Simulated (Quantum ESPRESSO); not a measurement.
# InP (F-43m): zone-centre phonons, part 2 of 2

Which modes does InP (F-43m) have at the zone centre?

Quantum ESPRESSO 7.5; DFT LDA, scalar-relativistic, plane waves, PseudoDojo norm-conserving pseudopotentials.

So far. Step 2 (A probe with smearing): A gap of 0.48 eV opens on this mesh, so the crystal is taken as an insulator; the start stands at -1.4 GPa. Step 4 (Ground state): The cell stands at 0.004 GPa, close enough for phonons. The relaxed cell has a = 5.823 Å (conventional setting).

The database entry behind the starting cell differs from later determinations by our own check (0.1 to 0.3 % short, probably kX units), so it need not match the best structure at ambient conditions.

## (5) Linear response at Γ

At q = 0 one unit cell holds all displacements; symmetry groups them into irreducible representations that are solved one by one. The response to a field gives ε∞ and the Born charges, which polar modes need.

ph.in

```
phonons
&inputph
   prefix = 'x'
   outdir = './tmp'
   fildyn = 'g.dyn'
   tr2_ph = 1.0d-18
   epsil = .true.
/
0.000000000000 0.000000000000 0.000000000000
```

Run with:

```bash
OMP_NUM_THREADS=1 mpirun -n 4 ph.x -nk 4 -in ph.in > ph.out
```

The program printed:

```text
[banners, grids, parts of the stress and lines that vanish by symmetry left out]
[banner, memory and clock lines left out]
Program PHONON v.7.5

     ./tmp/x.save/

     IMPORTANT: XC functional enforced from input :
     Exchange-correlation= PW
                           (   1   4   0   0   0   0   0)
     Any further DFT definition will be discarded
     Please, verify this is what you really want

     G-vector sticks info

     Reading collected, re-writing distributed wavefunctions in ./tmp/

     Number and degeneracy of irreps per q-point
       N         xq(1)         xq(2)         xq(3)   N irreps
       1   0.000000000   0.000000000   0.000000000       2
        3   3

     Calculation of q =    0.0000000   0.0000000   0.0000000

     phonons

     bravais-lattice index     =            0
     lattice parameter (alat)  =       7.7803  a.u.
     unit-cell volume          =     333.0223 (a.u.)^3
     number of atoms/cell      =            2
     number of atomic types    =            2
     kinetic-energy cut-off    =      77.0000  Ry
     charge density cut-off    =     308.0000  Ry
     convergence threshold     =      1.0E-18
     beta                      =       0.7000
     number of iterations used =            4
     Exchange-correlation= PW
                           (   1   4   0   0   0   0   0)

     celldm(1)=    7.78030  celldm(2)=    0.00000  celldm(3)=    0.00000
     celldm(4)=    0.00000  celldm(5)=    0.00000  celldm(6)=    0.00000

     crystal axes: (cart. coord. in units of alat)
               a(1) = ( -0.7071  0.0000  0.7071 )
               a(2) = (  0.0000  0.7071  0.7071 )
               a(3) = ( -0.7071  0.7071  0.0000 )

     reciprocal axes: (cart. coord. in units 2 pi/alat)
               b(1) = ( -0.7071 -0.7071  0.7071 )
               b(2) = (  0.7071  0.7071  0.7071 )
               b(3) = ( -0.7071  0.7071 -0.7071 )

     Atoms inside the unit cell:

     Cartesian axes

     site n.  atom      mass           positions (alat units)
        1  In    114.8180   tau(    1) = (    0.00000    0.00000    0.00000  )
        2  P      30.9738   tau(    2) = (   -0.35355    0.35355    0.35355  )

     Computing dynamical matrix for
                    q = (   0.0000000   0.0000000   0.0000000 )

     25 Sym.Ops. (with q -> -q+G )

     G cutoff =  472.2622  (  30467 G-vectors)     FFT grid: ( 45, 45, 45)
     number of k points=    72
                       cart. coord. in units 2pi/alat
        k(    1) = (   0.0000000   0.0000000   0.0000000), wk =   0.0011574
        k(    2) = (  -0.0589256   0.0589256  -0.0589256), wk =   0.0092593
        k(    3) = (  -0.1178511   0.1178511  -0.1178511), wk =   0.0092593
        [... further k-points left out ...]

     PseudoPot. # 1 for In read from file:
     ./pseudo/In.upf
     Pseudo is Norm-conserving + core correction, Zval = 13.0
     Using radial grid of 1894 points,  6 beta functions with:
                l(1) =   0
                l(2) =   0
                l(3) =   1
                l(4) =   1
                l(5) =   2
                l(6) =   2

     PseudoPot. # 2 for P  read from file:
     ./pseudo/P.upf
     Pseudo is Norm-conserving + core correction, Zval =  5.0
     Using radial grid of 1298 points,  6 beta functions with:
                l(1) =   0
                l(2) =   0
                l(3) =   1
                l(4) =   1
                l(5) =   2
                l(6) =   2

     Mode symmetry, T_d (-43m)  point group:

     Electric field:
     Dielectric constant
     Born effective charges as d Force / d E

     Atomic displacements:
     There are    2 irreducible representations

     Representation     1      3 modes -  To be done

     Representation     2      3 modes -  To be done

     Alpha used in Ewald sum =   2.8000

     Electric Fields Calculation

      iter #   1   av.it.:   8.6
      thresh= 1.000E-02 alpha_mix =  0.700 |ddv_scf|^2 =  1.848E-07

      iter #   2   av.it.:  15.7
      thresh= 4.299E-05 alpha_mix =  0.700 |ddv_scf|^2 =  1.802E-08

      iter #   3   av.it.:  15.8
      thresh= 1.343E-05 alpha_mix =  0.700 |ddv_scf|^2 =  2.638E-10

      iter #   4   av.it.:  16.3
      thresh= 1.624E-06 alpha_mix =  0.700 |ddv_scf|^2 =  4.246E-11

      iter #   5   av.it.:  15.7
      thresh= 6.516E-07 alpha_mix =  0.700 |ddv_scf|^2 =  8.169E-13

      iter #   6   av.it.:  15.3
      thresh= 9.038E-08 alpha_mix =  0.700 |ddv_scf|^2 =  1.116E-14

      iter #   7   av.it.:  15.7
      thresh= 1.057E-08 alpha_mix =  0.700 |ddv_scf|^2 =  2.367E-16

      iter #   8   av.it.:  15.9
      thresh= 1.539E-09 alpha_mix =  0.700 |ddv_scf|^2 =  4.448E-19

     End of electric fields calculation

          Dielectric constant in cartesian axis

          (      13.168823839      -0.000000000      -0.000000000 )
          (      -0.000000000      13.168823839      -0.000000000 )
          (       0.000000000       0.000000000      13.168823839 )

          Effective charges (d Force / dE) in cartesian axis without acoustic sum rule applied (asr)

           atom    1  In    Mean Z*:        2.46931
      Ex  (        2.46931        0.00000       -0.00000 )
      Ey  (        0.00000        2.46931        0.00000 )
      Ez  (        0.00000        0.00000        2.46931 )
           atom    2  P     Mean Z*:       -2.49180
      Ex  (       -2.49180        0.00000        0.00000 )
      Ey  (        0.00000       -2.49180       -0.00000 )
      Ez  (        0.00000       -0.00000       -2.49180 )

          Effective charges Sum: Mean:       -0.02250
             -0.02250        0.00000        0.00000
              0.00000       -0.02250        0.00000
              0.00000       -0.00000       -0.02250

          Effective charges (d Force / dE) in cartesian axis with asr applied:
           atom    1  In    Mean Z*:        2.48055
      E*x (        2.48055       -0.00000       -0.00000 )
      E*y (       -0.00000        2.48055        0.00000 )
      E*z (       -0.00000        0.00000        2.48055 )
           atom    2  P     Mean Z*:       -2.48055
      E*x (       -2.48055        0.00000        0.00000 )
      E*y (        0.00000       -2.48055       -0.00000 )
      E*z (        0.00000       -0.00000       -2.48055 )

     Representation #   1 modes #   1   2   3

     Self-consistent Calculation

      iter #   1   av.it.:   7.1
      thresh= 1.000E-02 alpha_mix =  0.700 |ddv_scf|^2 =  5.447E-08

      iter #   2   av.it.:  15.9
      thresh= 2.334E-05 alpha_mix =  0.700 |ddv_scf|^2 =  6.549E-09

      iter #   3   av.it.:  15.8
      thresh= 8.092E-06 alpha_mix =  0.700 |ddv_scf|^2 =  8.649E-11

      iter #   4   av.it.:  16.2
      thresh= 9.300E-07 alpha_mix =  0.700 |ddv_scf|^2 =  1.096E-11

      iter #   5   av.it.:  15.9
      thresh= 3.311E-07 alpha_mix =  0.700 |ddv_scf|^2 =  3.898E-14

      iter #   6   av.it.:  15.7
      thresh= 1.974E-08 alpha_mix =  0.700 |ddv_scf|^2 =  2.948E-16

[...]
End of self-consistent calculation

     Convergence has been achieved

     Representation #   2 modes #   4   5   6

     Self-consistent Calculation

[...]
iter #   3   av.it.:  16.1
      thresh= 7.662E-05 alpha_mix =  0.700 |ddv_scf|^2 =  4.246E-10

      iter #   4   av.it.:  16.2
      thresh= 2.061E-06 alpha_mix =  0.700 |ddv_scf|^2 =  7.939E-12

      iter #   5   av.it.:  15.4
      thresh= 2.818E-07 alpha_mix =  0.700 |ddv_scf|^2 =  7.426E-13

      iter #   6   av.it.:  16.0
      thresh= 8.617E-08 alpha_mix =  0.700 |ddv_scf|^2 =  3.722E-15

      iter #   7   av.it.:  15.5
      thresh= 6.101E-09 alpha_mix =  0.700 |ddv_scf|^2 =  1.116E-16

      iter #   8   av.it.:  16.0
      thresh= 1.056E-09 alpha_mix =  0.700 |ddv_scf|^2 =  1.715E-18

      iter #   9   av.it.:  15.8
      thresh= 1.310E-10 alpha_mix =  0.700 |ddv_scf|^2 =  6.948E-20

     End of self-consistent calculation

     Convergence has been achieved

     Number of q in the star =    1
     List of q in the star:
          1   0.000000000   0.000000000   0.000000000

          Dielectric constant in cartesian axis

          (      13.168823839      -0.000000000      -0.000000000 )
          (      -0.000000000      13.168823839      -0.000000000 )
          (       0.000000000       0.000000000      13.168823839 )

          Effective charges (d Force / dE) in cartesian axis without acoustic sum rule applied (asr)

           atom    1  In    Mean Z*:        2.46931
      Ex  (        2.46931        0.00000       -0.00000 )
      Ey  (        0.00000        2.46931        0.00000 )
      Ez  (        0.00000        0.00000        2.46931 )
           atom    2  P     Mean Z*:       -2.49180
      Ex  (       -2.49180        0.00000        0.00000 )
      Ey  (        0.00000       -2.49180       -0.00000 )
      Ez  (        0.00000       -0.00000       -2.49180 )

          Effective charges Sum: Mean:       -0.02250
             -0.02250        0.00000        0.00000
              0.00000       -0.02250        0.00000
              0.00000       -0.00000       -0.02250

          Effective charges (d Force / dE) in cartesian axis with asr applied:
           atom    1  In    Mean Z*:        2.48055
      E*x (        2.48055       -0.00000       -0.00000 )
      E*y (       -0.00000        2.48055        0.00000 )
      E*z (       -0.00000        0.00000        2.48055 )
           atom    2  P     Mean Z*:       -2.48055
      E*x (       -2.48055        0.00000        0.00000 )
      E*y (        0.00000       -2.48055       -0.00000 )
      E*z (        0.00000       -0.00000       -2.48055 )

     Diagonalizing the dynamical matrix

     q = (    0.000000000   0.000000000   0.000000000 )

 **************************************************************************
     freq (    1) =       0.061432 [THz] =       2.049143 [cm-1]
     freq (    2) =       0.061432 [THz] =       2.049143 [cm-1]
     freq (    3) =       0.061432 [THz] =       2.049143 [cm-1]
     freq (    4) =       9.119899 [THz] =     304.207076 [cm-1]
     freq (    5) =       9.119899 [THz] =     304.207076 [cm-1]
     freq (    6) =       9.119899 [THz] =     304.207076 [cm-1]
 **************************************************************************

     Mode symmetry, T_d (-43m)  point group:

     freq (   1-   3) =          2.0  [cm-1]   --> T_2  G_15 P_4   I+R
     freq (   4-   6) =        304.2  [cm-1]   --> T_2  G_15 P_4   I+R
```

Elapsed: 7.5 min, on 4 MPI ranks of Arm Neoverse V1, shared host.

This step gave:

| Property | Result |
| --- | --- |
| miss of the charge sum rule | 0.02249 e |
| largest acoustic frequency at the zone centre before the sum rule | 2.05 cm⁻¹ |
| highest optical zone-centre mode (no LO-TO term) | 304.2 cm⁻¹ |
| lowest optical zone-centre mode | 304.2 cm⁻¹ |
| mean high-frequency dielectric constant | 13.17 |
| largest Born charge in size (third of the trace) | 2.492 e |

Born charge (rows field, columns displacement), before the sum rule (e), principal values of the symmetric part by kind of site:

| atom | atoms with these values | low | middle | high | mean |
| --- | --- | --- | --- | --- | --- |
| In1 | 1 | 2.47 | 2.47 | 2.47 | 2.47 |
| P2 | 1 | -2.49 | -2.49 | -2.49 | -2.49 |

In full for In1:

```
2.47 0.00 0.00
0.00 2.47 0.00
0.00 0.00 2.47
```

High-frequency dielectric tensor:

```
13.17  0.00  0.00
 0.00 13.17  0.00
 0.00  0.00 13.17
```

The acoustic modes at Γ come out as far as 2.0 cm⁻¹ from zero, where they should vanish, a small numerical error; the Born charges miss their sum rule by 0.022 e, which is fair.

## (6) Zone-centre analysis

A rigid shift of the crystal must cost nothing, but grids and finite bases break this; the acoustic sum rule is imposed before the matrix is diagonalised again. With Born charges the intensities follow, and the static dielectric tensor.

dynmat.in

```
&input
   fildyn = 'g.dyn'
   asr = 'simple'
   fileig = 'dynmat.eig'
   lperm = .true.
/
```

Run with:

```bash
dynmat.x -in dynmat.in > dynmat.out
```

The program printed:

```text
[banner, memory and clock lines left out]
Program DYNMAT v.7.5

     Reading Dynamical Matrix from file g.dyn
     ...Force constants read
     ...epsilon and Z* read
     A direction for q was not specified:TO-LO splitting will be absent

     Polarizability (A^3 units)
     multiply by 0.197774 for Clausius-Mossotti correction
        47.787622   -0.000000    0.000000
        -0.000000   47.787622    0.000000
        -0.000000   -0.000000   47.787622

     IR activities are in (D/A)^2/amu units

# mode   [cm-1]    [THz]      IR
    1     -0.00   -0.0000    0.0000
    2      0.00    0.0000    0.0000
    3      0.00    0.0000    0.0000
    4    304.20    9.1198    5.8196
    5    304.20    9.1198    5.8196
    6    304.20    9.1198    5.8196

Electronic dielectric permittivity tensor (relative, adimensional)
        13.168824   -0.000000    0.000000
        -0.000000   13.168824    0.000000
        -0.000000   -0.000000   13.168824

 ... with zone-center polar mode contributions
        15.886766   -0.000000   -0.000000
        -0.000000   15.886766    0.000000
        -0.000000    0.000000   15.886766
```

It took 0.46 s on 1 thread.

This step gave:

* mean static dielectric constant: 15.89

Unit eigenvectors of the mass-weighted matrix after the sum rule; no LO-TO term. The modes at Γ (shares of kinetic energy by element, %):

| mode | frequency (cm⁻¹) | symmetry | In % | P % |
| --- | --- | --- | --- | --- |
| 1 | 0.0 | acoustic | 79 | 21 |
| 2 | 0.0 | acoustic | 79 | 21 |
| 3 | 0.0 | acoustic | 79 | 21 |
| 4 | 304.2 | T2 | 21 | 79 |
| 5 | 304.2 | T2 | 21 | 79 |
| 6 | 304.2 | T2 | 21 | 79 |

Displacements in mode 6 (304.2 cm⁻¹), the largest set to 1:
```
In1 -0.27  0.00  0.00
P2   1.00  0.00  0.00
```

Degenerate modes summed, no LO-TO term. Lines of the infrared spectrum (strongest = 100):

| position (cm⁻¹) | lines merged | label | IR intensity, relative |
| --- | --- | --- | --- |
| 304 | 3 | T2 | 100 |

Static dielectric tensor (ions relaxed, fixed cell):

```
15.89  0.00  0.00
 0.00 15.89  0.00
 0.00  0.00 15.89
```

The rule moves no optical mode by more than 0.1 cm⁻¹.

## (7) The LO-TO splitting (1 0 0)

A longitudinal polar mode sets up a macroscopic field that stiffens it; the term hangs on the direction from which q goes to zero.

dynmat.in

```
&input
   fildyn = 'g.dyn'
   asr = 'simple'
   fileig = 'dynmat.eig'
   q(1) = 1.0
   q(2) = 0.0
   q(3) = 0.0
/
```

Run with:

```bash
dynmat.x -in dynmat.in > dynmat.out
```

The program printed:

```text
[banner, memory and clock lines left out]
Program DYNMAT v.7.5

     Reading Dynamical Matrix from file g.dyn
     ...Force constants read
     ...epsilon and Z* read

     Polarizability (A^3 units)
     multiply by 0.197774 for Clausius-Mossotti correction
        47.787622   -0.000000    0.000000
        -0.000000   47.787622    0.000000
        -0.000000   -0.000000   47.787622

     IR activities are in (D/A)^2/amu units

# mode   [cm-1]    [THz]      IR
    1     -0.00   -0.0000    0.0000
    2      0.00    0.0000    0.0000
    3      0.00    0.0000    0.0000
    4    304.20    9.1198    5.8196
    5    304.20    9.1198    5.8196
    6    334.13   10.0168    5.8196
```

Elapsed: 0.45 s, on 1 thread.

Numbers from this step:

| Property | Result |
| --- | --- |
| highest mode moved by the LO-TO term | 334.1 cm⁻¹ |

Zone-centre frequencies as printed; negative means imaginary. Modes:

| mode | frequency (cm⁻¹) |
| --- | --- |
| 1 | 0 |
| 2 | 0 |
| 3 | 0 |
| 4 | 304.2 |
| 5 | 304.2 |
| 6 | 334.1 |

The field moves one mode, from 304 to 334 cm⁻¹; the others stay.

## (8) What came out

```yaml
space_group_after_relaxation: F-43m
volume_per_atom: 24.7 Å³
gap_on_the_k_mesh: 0.595 eV
highest_optical_zone_centre_mode_no_lo_to_term: 304.2 cm⁻¹
highest_mode_moved_by_the_lo_to_term_probably_not_converged_in_the_k_mesh: 334.1 cm⁻¹
mean_high_frequency_dielectric_constant_probably_not_converged_in_the_k_mesh: 13.2
largest_born_charge_in_size_third_of_the_trace_probably_not_converged_in_the_k_mesh: 2.49 e
mean_static_dielectric_constant_probably_not_converged_in_the_k_mesh: 15.9
imaginary_optical_modes_at_the_zone_centre_no_q_mesh_in_this_session: none
```

In words: At the LDA level the optical modes of InP (F-43m) at the zone centre (no LO-TO term) lie at 304 cm⁻¹. Along the directions run, the highest mode that the macroscopic field moves lies at 334 cm⁻¹. Lattice motion raises the mean dielectric constant from 13.17 to 15.89. ε∞, the Born charges and what follows from them are probably not converged in the k mesh. The Lyddane-Sachs-Teller relation holds: (ωLO/ωTO)² is 1.21 and ε₀/ε∞ is 1.21. These are harmonic frequencies at zero temperature: anharmonic shifts and linewidths and thermal expansion are left out.

Comparison with the measured values:

```
             quantity  measured  LDA PseudoDojo norm-conserving, Quantum ESPRESSO
Raman mode, TO (cm⁻¹)     306.9                                      304 (-0.9 %)
```

Measured values from pmc:9331096 (2022).

How well it matches: The Raman mode is off by -0.9 %: good agreement. The grades are ours: good and fair within 3 and 7 % for the Raman mode. Zero-point motion and thermal expansion are not in the computed Raman mode. Limits of convergence are named above.

[Host names and launcher messages were left out of these logs when they were recorded.]

[Logs are printed without paths, hosts, clocks, repeated set-up lines and the standing remarks that a program may print on its own settings, such as how far it seeks lower states.]

[Hosts, paths, dates, database ids (printed as entryN), source tags and the programs' standing remarks are cut or masked in the printed files.]
